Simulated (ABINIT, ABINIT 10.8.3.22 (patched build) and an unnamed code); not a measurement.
## Excitons of LiHF2 (C2/m): kernels and approximations

Aim: the absorption spectrum of LiHF2 (C2/m) with electron-hole interaction, and what each part of the kernel does.

Method: PBEsol and many-body steps on it, plane waves, in ABINIT 10.8.3.22 (patched build) and the unnamed code.

### 1. The structure

The structure is monoclinic, space group C2/m (No. 12). The conventional cell has a = 5.095 Å, b = 3.070 Å, c = 4.903 Å, α = 90.00°, β = 121.02°, γ = 90.00°. Li has 6 F at 2.00 to 2.04 Å nearest. Nearest to H lie 2 F at 1.14 Å. F has 1 H at 1.14 Å and 3 Li at 2.00 to 2.04 Å nearest. Farther neighbours and most contacts between anions are not listed.

As a file:

```cif
data_structure
_symmetry_space_group_name_H-M 'C2/m'
_symmetry_Int_Tables_number 12
_cell_length_a 5.0950
_cell_length_b 3.0698
_cell_length_c 4.9029
_cell_angle_alpha 90.000
_cell_angle_beta 121.024
_cell_angle_gamma 90.000
_cell_volume 65.71
loop_
_atom_site_label
_atom_site_type_symbol
_atom_site_symmetry_multiplicity
_atom_site_Wyckoff_symbol
_atom_site_fract_x
_atom_site_fract_y
_atom_site_fract_z
_atom_site_occupancy
Li1 Li 2 a 0.00000 0.00000 0.00000 1
H1 H 2 c 0.00000 0.00000 0.50000 1
F1 F 4 i 0.70980 0.50000 0.75070 1
```

The cell and positions are those that the Materials Project relaxed with its own functionals (PBE, PBE+U or r2SCAN), kept fixed.

### 2. Empty states on the mesh, 4×4×2 mesh, 29 bands

This step: ABINIT 10.8.3.22 (patched build); DFT, PBEsol, plane waves, norm-conserving pseudopotentials.

The sums over transitions need many empty states on a uniform mesh; this step solves for them.

run.abi

```
acell 3*1.0 Angstrom
rprim 
  2.547496000000 -1.534899000000 0.000000000000
  2.547496000000 1.534899000000 0.000000000000
  -2.526944000000 -0.000000000000 4.201520000000
ntypat 3
znucl 3 1 9
natom 4
typat 1 2 3 3
xred 
  0.000000000000 0.000000000000 0.000000000000
  0.000000000000 0.000000000000 0.500000000000
  0.209803000000 0.209803000000 0.750702000000
  0.790197000000 0.790197000000 0.249298000000
pp_dirpath "pseudos"
pseudos "Li.upf, H.upf, F.upf"
ecut 36
ngkpt 4 4 2
nshiftk 1
shiftk 0 0 0
kptopt 1
chksymbreak 0
iscf -2
irdden 1
istwfk *1
nband 29
nbdbuf 4
tolwfr 1e-09
nstep 60
prtvol 0
indata_prefix "in"
outdata_prefix "out"
tmpdata_prefix "tmp"
```

The run is started by

```bash
> abinit run.abi > log
```

Numbers of over 12 decimals in the logs are rounded to 6 here.

Output:

```text
.Version 10.8.3.22 of ABINIT. v10.8.2 released Aug 2026.

 Symmetries : space group C2/m (# 12); Bravais mC (1-face-center monocl.)
[... echo of the input left out ...]
== DATASET  1 ==================================================================
-   mpi_nproc: 1, omp_nthreads: -1 (-1 if OMP is not activated)

--- !DatasetInfo
iteration_state: {dtset: 1, }
dimensions: {natom: 4, nkpt: 14, mband: 29, nsppol: 1, nspinor: 1, nspden: 1, mpw: 2327, }
cutoff_energies: {ecut:  36.0, pawecutdg:  -1.0, }
[...]
-0.10010    0.21342    0.37287    0.55164    0.60248    0.60363    0.63679    0.74706
   0.83642    0.85245    0.92495    0.94834    0.94847    0.99702    1.04828    1.09624
   1.16534    1.19406    1.24794    1.27851    1.42649
 prteigrs : prtvol=0 or 1, do not print more k-points.

== END DATASET(S) ==============================================================
================================================================================

 -outvars: echo values of variables after computation  --------
            nband          29
             nkpt          14
          spgroup          12
 [... the other variables as echoed above ...]

 Calculation completed.
```

Run time: 26 s. Hardware: 1 MPI rank of Arm Neoverse N1, shared host; peak memory 0.07 GiB.

Numbers from this step:

```
gap                                                           : 8.408 eV
k of the valence top                                          : 0, 0, 0.5
k of the conduction bottom                                    : 0, 0, 0
least direct gap                                              : 8.531 eV
k points computed                                             : 14
lowest point of the top converged band, above the valence top : 34.24 eV
```

On this mesh the gap is 8.408 eV.

The density comes from a self-consistent run that is not shown.

### 3. Screening, 4×4×2 mesh, 25 bands, screening to 98 eV

The RPA dielectric matrix is built and inverted for each q.

This step: RPA screening on PBEsol, plane waves, norm-conserving pseudopotentials.

Changes to run.abi since step 2:

```diff
@@ -22,10 +22,11 @@
 chksymbreak 0
-iscf -2
-irdden 1
 istwfk *1
-nband 29
-nbdbuf 4
-tolwfr 1e-09
-nstep 60
-prtvol 0
+occopt 1
+irdwfk 1
+optdriver 3
+nband 25
+ecuteps 3.6
+inclvkb 2
+awtr 1
+symchi 1
 indata_prefix "in"
```

The run is started by

```bash
> abinit run.abi > log
```

Output:

```text
.Version 10.8.3.22 of ABINIT. v10.8.2 released Aug 2026.

 Symmetries : space group C2/m (# 12); Bravais mC (1-face-center monocl.)
[... echo of the input left out ...]
== DATASET  1 ==================================================================
-   mpi_nproc: 1, omp_nthreads: -1 (-1 if OMP is not activated)

--- !DatasetInfo
iteration_state: {dtset: 1, }
dimensions: {natom: 4, nkpt: 14, mband: 25, nsppol: 1, nspinor: 1, nspden: 1, mpw: 2327, }
cutoff_energies: {ecut:  36.0, pawecutdg:  -1.0, }
[...]
--------------------------------------------------------------------------------
[... chi0 elements left out ...]
 For q-point:  0.000010 0.000020 0.000030
  dielectric constant =   2.0426
  dielectric constant without local fields =   2.1243

  Average fulfillment of the sum rule on Im[epsilon] for q-point    1 :     24.52  [%]
[... wings left out ...]
  q-point number  2        q = ( 0.250000, 0.000000, 0.000000) [r.l.u.]
--------------------------------------------------------------------------------
[... chi0 elements left out ...]
  Average fulfillment of the sum rule on Im[epsilon] for q-point    2 :     37.73  [%]

 [... 12 further q-points ...]
```

It took 19 s on 1 MPI rank; peak memory 0.18 GiB.

Numbers from this step:

* ε∞ with local fields, on this mesh, along the program's q direction: 2.043
* the same without local fields: 2.124
* plasma frequency: 27.48 eV
* plane waves in the screening matrix: 81

Local fields lower ε∞ by 4 %. On a Γ-centred mesh this coarse the value itself is usually too large, while a short band sum pulls it down.

### 4. Self-energy, 4×4×2 mesh, 25 bands, screening to 98 eV

The self-energy is evaluated for the states that the input lists, and the levels follow from it, in one-shot runs by the linearised quasiparticle equation.

This step: G0W0 on PBEsol, plane waves, norm-conserving pseudopotentials.

Changes to run.abi since step 3:

```diff
@@ -25,8 +25,17 @@
 irdwfk 1
-optdriver 3
+optdriver 4
 nband 25
+gwcalctyp 0
+ecutsigx 36
+symsigma 1
+nkptgw 2
+kptgw 
+  0.0000000000 0.0000000000 0.5000000000
+  0.0000000000 0.0000000000 0.0000000000
+bdgw 
+  8 11
+  8 11
 ecuteps 3.6
-inclvkb 2
-awtr 1
-symchi 1
+irdscr 1
+ppmodel 1
 indata_prefix "in"
```

The run is started by

```bash
> abinit run.abi > log
```

Output:

```text
.Version 10.8.3.22 of ABINIT. v10.8.2 released Aug 2026.

 Symmetries : space group C2/m (# 12); Bravais mC (1-face-center monocl.)
[... echo of the input left out ...]
== DATASET  1 ==================================================================
-   mpi_nproc: 1, omp_nthreads: -1 (-1 if OMP is not activated)

--- !DatasetInfo
iteration_state: {dtset: 1, }
dimensions: {natom: 4, nkpt: 14, mband: 25, nsppol: 1, nspinor: 1, nspden: 1, mpw: 2327, }
cutoff_energies: {ecut:  36.0, pawecutdg:  -1.0, }
[...]
Band     E0 <VxcDFT>   SigX SigC(E0)      Z dSigC/dE  Sig(E)    E-E0       E
[...]
10   5.807 -10.780  -6.129  -2.400   0.900  -0.111  -8.755   2.026   7.833
       11  10.146  -8.563  -3.435  -2.594   0.904  -0.106  -6.272   2.291  12.438

== END DATASET(S) ==============================================================
================================================================================

 -outvars: echo values of variables after computation  --------
           etotal      0.0000000000E+00
            nband          25
             nkpt          14
          spgroup          12
 [... the other variables as echoed above ...]

 Calculation completed.
```

Run time: 6.3 s. Hardware: 1 MPI rank; peak memory 0.18 GiB.

Numbers from this step:

| Property | Result |
| --- | --- |
| G0W0 gap on the points computed | 12.75 eV |
| starting gap on the mesh | 8.408 eV |
| k of the valence top | 0, 0, 0 |
| k of the conduction bottom | 0, 0, 0 |
| least direct G0W0 gap on the computed points | 12.75 eV |

The gap on the mesh goes from 8.41 eV to 12.75 eV, a correction of +4.35 eV.

The gap opens by 4.347 eV; the next steps shift the empty bands rigidly by 4.347 eV. The least direct G0W0 gap is 12.755 eV, so this shift leaves the direct transitions +0.12 eV off.

### 5. Excitons

Light makes an electron and a hole together. The Bethe-Salpeter equation adds their screened attraction and their exchange, in a window of bands around the gap.

This step: Bethe-Salpeter equation on PBEsol with a scissors shift, plane waves, norm-conserving pseudopotentials.

Changes to run.abi since step 4:

```diff
@@ -25,17 +25,17 @@
 irdwfk 1
-optdriver 4
-nband 25
-gwcalctyp 0
-ecutsigx 36
-symsigma 1
-nkptgw 2
-kptgw 
-  0.0000000000 0.0000000000 0.5000000000
-  0.0000000000 0.0000000000 0.0000000000
-bdgw 
-  8 11
-  8 11
+optdriver 99
+bs_calctype 1
+mbpt_sciss 4.347 eV
+bs_loband 4
+nband 11
+bs_exchange_term 1
+bs_coulomb_term 11
+bs_coupling 0
+bs_algorithm 1
+bs_freq_mesh 0 19 0.1 eV
+zcut 0.15 eV
 ecuteps 3.6
+ecutwfn 18
+inclvkb 2
 irdscr 1
-ppmodel 1
 indata_prefix "in"
```

The run is started by

```bash
> abinit run.abi > log
```

Output:

```text
.Version 10.8.3.22 of ABINIT. v10.8.2 released Aug 2026.

 Symmetries : space group C2/m (# 12); Bravais mC (1-face-center monocl.)
[... echo of the input left out ...]
== DATASET  1 ==================================================================
-   mpi_nproc: 1, omp_nthreads: -1 (-1 if OMP is not activated)

--- !DatasetInfo
iteration_state: {dtset: 1, }
dimensions: {natom: 4, nkpt: 14, mband: 11, nsppol: 1, nspinor: 1, nspden: 1, mpw: 828, }
cutoff_energies: {ecut:  18.0, pawecutdg:  -1.0, }
electrons: {nelect:   1.80000000E+01, charge:   0.00000000E+00, occopt:   1.00000000E+00, tsmear:   1.00000000E-02, }

 Exciton: Calculation of dielectric properties by solving the Bethe-Salpeter equation
 in frequency domain and reciprocal space on a transitions basis set.
 Based on a program developed by L. Reining, V. Olevano, F. Sottile,
 S. Albrecht, and G. Onida. Incorporated in ABINIT by M. Giantomassi.

.Using double precision arithmetic ; gwpc =  8

[... cell and pseudopotentials left out ...]
--------------------------------------------------------------------------------

 ==== K-mesh for the wavefunctions ====
 Number of points in the irreducible wedge :    14
[... list of points left out ...]
 Together with  4 symmetry operations and time-reversal symmetry
 yields    32 points in the full Brillouin Zone.

 ==== Q-mesh for the screening function ====
 Number of points in the irreducible wedge :    14
[... list of points left out ...]
 Together with  4 symmetry operations and time-reversal symmetry
 yields    32 points in the full Brillouin Zone.

 vcoul_init : cutoff-mode = AUXILIARY_FUNCTION
 q-points for optical limit:   1
     1)      0.000010    0.000020    0.000030
 setmesh: FFT mesh size selected  =    15x   15x   24
          total number of points  =         5400

 ==== Fundamental parameters for the solution of the Bethe-Salpeter equation: ====
 Algorithm: Direct diagonalization.
 Dimension of the v, W matrices,  npweps  = 81
 Cutoff for the wavefunctions,    npwwfn  = 819
 Number of k-points in the IBZ,   nkibz   = 14
 Highest empty band included,     nband   = 11
 === Spin UP ===
 Number of resonant transitions          384
 Lowest occupied state                   4
 Highest occupied state                  9
 Lowest unoccupied state                 10
 Highest unoccupied state                11
 Minimum frequency [eV]           Emin    =   0.00
 Maximum frequency [eV]           Emax    =  19.00
 Frequency step [eV]              dE      =   0.10
 Lorentzian broadening [eV]       eta     =   0.15
 RPA L0 with KS energies and KS wavefunctions
 Scissors operator energy [eV] =          4.35
 Local fields effects (v term) included
 Excitonic effects (W term) included
 Full W_GG' included
 W is read from an external SCR file
 Resonant-only calculation (Hermitian case)

 Calculating epsilon_Macro(q-->0,w), along the following directions:
 q = (  0.755274  0.000000  0.000000) [r.l.u.]
 q = (  0.000000  0.755274  0.000000) [r.l.u.]
 q = (  0.000000  0.000000  1.263646) [r.l.u.]
 q = (  0.766183  0.766183 -0.760002) [r.l.u.]
 q = ( -0.461635  0.461635 -0.000000) [r.l.u.]
 q = (  0.000000  0.000000  1.263646) [r.l.u.]
 Number of electrons calculated from density =   17.9613; Expected =   18.0000
 average of density, n =  0.081005
 r_s =    1.4337
 omega_plasma =   27.4544 [eV]

. Writing resonant excitonic Hamiltonian on file out_BSR; file size=   0.00 [Gb].
 Direct diagonalization of the resonant excitonic Hamiltonian, Matrix size= 384
. Using LAPACK sequential version.
 Excitonic eigenvalues in eV up to n=   32
  10.71025  10.73650  10.81226  10.86360  10.89849  11.89252  12.00459  12.21179
  12.29599  12.41456  12.60256  12.63051  12.71236  12.75917  12.90480  12.92837
  12.98543  13.01125  13.05586  13.06181  13.13691  13.19802  13.22905  13.24742
  13.34487  13.38422  13.39335  13.41396  13.45021  13.46661  13.51069  13.52613

 First excitonic eigenvalue=   10.71 [eV]
 Last  excitonic eigenvalue=   23.20 [eV]

 GW  direct gap      12.88  0.00 [eV]
 EXC direct gap      10.71  0.00 [eV]
 EXC binding energy   2.17  0.00 [eV]

 Excitonic eigenvalues up to the GW energy gap [eV]
  1 ( 10.71  0.00)
  2 ( 10.74  0.00)
  3 ( 10.81  0.00)
  4 ( 10.86  0.00)
  5 ( 10.90  0.00)
  6 ( 11.89  0.00)
[...]
12 ( 12.63  0.00)
 13 ( 12.71  0.00)
 14 ( 12.76  0.00)

 Macroscopic dielectric function:
 omega [eV] <KS_RPA_nlf>  <GW_RPA_nlf>  <BSE>
   0.0000   1.4494   0.0000   1.3314   0.0000   1.4190   0.0000
   0.1000   1.4494   0.0001   1.3314   0.0000   1.4190   0.0001
   0.2000   1.4495   0.0002   1.3314   0.0001   1.4191   0.0002
   0.3000   1.4497   0.0003   1.3315   0.0001   1.4192   0.0002
   0.4000   1.4499   0.0004   1.3316   0.0001   1.4194   0.0003
   0.5000   1.4502   0.0005   1.3317   0.0002   1.4196   0.0004
   0.6000   1.4505   0.0006   1.3318   0.0002   1.4199   0.0005
   0.7000   1.4509   0.0007   1.3320   0.0003   1.4202   0.0005
   0.8000   1.4514   0.0008   1.3322   0.0003   1.4206   0.0006
   0.9000   1.4520   0.0009   1.3324   0.0003   1.4211   0.0007

 Writing KS-RPA macroscopic dielectric function without local fields to file: out_RPA_NLF_MDF
 Writing GW-RPA macroscopic dielectric function without local fields to file: out_GW_NLF_MDF
 Writing EXC Macroscopic dielectric function to file: out_EXC_MDF

== END DATASET(S) ==============================================================
================================================================================

 -outvars: echo values of variables after computation  --------
           etotal      0.0000000000E+00
            nband          11
             nkpt          14
          spgroup          12
 [... the other variables as echoed above ...]

 Calculation completed.
```

The job ended after 13 s (1 MPI rank; peak memory 0.09 GiB).

Numbers from this step:

* direct gap of the transition levels: 12.88 eV
* transitions in the window: 384
* first strong exciton (over a fiftieth of the strongest listed): 10.71 eV
* lowest state: 10.71 eV
* binding of the lowest state below the direct gap: 2.168 eV
* Coulomb term of one mesh cell: 1.969 eV

The binding is 1.1 times the screened Coulomb term of one mesh cell (1.97 eV), so it is not shown settled.

The lowest state lies at 10.710 eV, 2.168 eV under the direct gap.

Lines within 3 meV are set at the lowest of them, and the highest group, which the list may cut short, is left out. Lines of the exciton spectrum (strongest = 100):

```csv
position (eV),"oscillator strength, relative"
10.710,6.6
10.736,87
10.812,86
10.864,29
10.899,100
11.893,1.3
12.005,0.6
12.212,59
12.296,69
12.415,83
12.603,0.2
12.630,1.2
12.712,2.4
12.759,33
12.905,4.5
```

The ε₂ has structure finer than the step of the table below, so its rows give means over 0.5 eV, whole bins alone (the curve runs from 0 to 18.9 eV). Peaks (eV: height): BSE 10.80: 4.04, 12.30: 2.72, 14.40: 1.46; no electron-hole interaction 13.00: 0.848, 15.30: 1.89, 16.30: 1.85, 17.40: 1.58, 17.90: 1.60; Kohn-Sham, no shift 8.60: 0.831, 10.90: 1.86, 11.90: 1.85, 13.10: 1.55, 13.50: 1.60, 14.80: 1.33.

Mean over the three Cartesian directions of q; broadening 0.15 eV; transition window only. Limits: finite bands, cutoff and mesh; coarse k mesh; exciton not shown settled in the k mesh. ε₂ against photon energy; means over each step:

| photon energy (eV) | BSE | no electron-hole interaction | Kohn-Sham, no shift |
| --- | --- | --- | --- |
| 0.5 | 3.8e-4 | 1.8e-4 | 4.6e-4 |
| 1.0 | 7.6e-4 | 3.6e-4 | 9.5e-4 |
| 1.5 | 0.00117 | 5.4e-4 | 0.00144 |
| 2.0 | 0.00160 | 7.4e-4 | 0.00198 |
| 2.5 | 0.00207 | 9.4e-4 | 0.00257 |
| 3.0 | 0.00255 | 0.00115 | 0.00326 |
| 3.5 | 0.00316 | 0.00138 | 0.00403 |
| 4.0 | 0.00382 | 0.00163 | 0.00494 |
| 4.5 | 0.00462 | 0.00190 | 0.00606 |
| 5.0 | 0.00555 | 0.00219 | 0.00747 |
| 5.5 | 0.00669 | 0.00254 | 0.00932 |
| 6.0 | 0.00813 | 0.00293 | 0.0119 |
| 6.5 | 0.0100 | 0.00336 | 0.0157 |
| 7.0 | 0.0125 | 0.00387 | 0.0223 |
| 7.5 | 0.0161 | 0.00448 | 0.0365 |
| 8.0 | 0.0214 | 0.00522 | 0.0943 |
| 8.5 | 0.0300 | 0.00611 | 0.566 |
| 9.0 | 0.0456 | 0.00724 | 0.289 |
| 9.5 | 0.0806 | 0.00871 | 0.157 |
| 10.0 | 0.199 | 0.0107 | 0.580 |
| 10.5 | 1.39 | 0.0135 | 1.17 |
| 11.0 | 2.33 | 0.0179 | 1.61 |
| 11.5 | 0.427 | 0.0259 | 1.24 |
| 12.0 | 1.11 | 0.0456 | 1.56 |
| 12.5 | 1.87 | 0.166 | 1.13 |
| 13.0 | 0.822 | 0.631 | 1.40 |
| 13.5 | 0.749 | 0.177 | 1.45 |
| 14.0 | 0.874 | 0.219 | 1.05 |
| 14.5 | 1.24 | 0.761 | 1.03 |
| 15.0 | 0.854 | 1.42 | 1.08 |
| 15.5 | 0.755 | 1.49 | 0.689 |
| 16.0 | 0.666 | 1.31 | 0.476 |
| 16.5 | 0.504 | 1.42 | 0.326 |
| 17.0 | 0.572 | 1.17 | 0.218 |
| 17.5 | 0.531 | 1.43 | 0.190 |
| 18.0 | 0.373 | 1.38 | 0.156 |
| 18.5 | 0.300 | 0.985 | 0.0814 |

[end of part 1 of 3]

[Paths, hosts, dates, memory and timing lines, banners, echoed tables and standing remarks are left out of the program output.]

[Logs are printed without paths, hosts, clocks, repeated set-up lines and the standing remarks that a program may print on its own settings, such as how far it seeks lower states.]

[Runs of the session that timed out or met a known fault of the program may be left out.]

[Hosts, paths, dates, database ids (printed as entryN), source tags and the programs' standing remarks are cut or masked in the printed files.]

[G0W0 gaps are taken among the corrected bands and points alone; a level outside them can change the order at an edge.]

[Where the unnamed code stands beside ABINIT at settings called matched, ABINIT's density can come from a denser mesh and the files from another edition; pairs whose starting gaps differed by over 0.03 eV were left out, so agreement reads better than it is.]
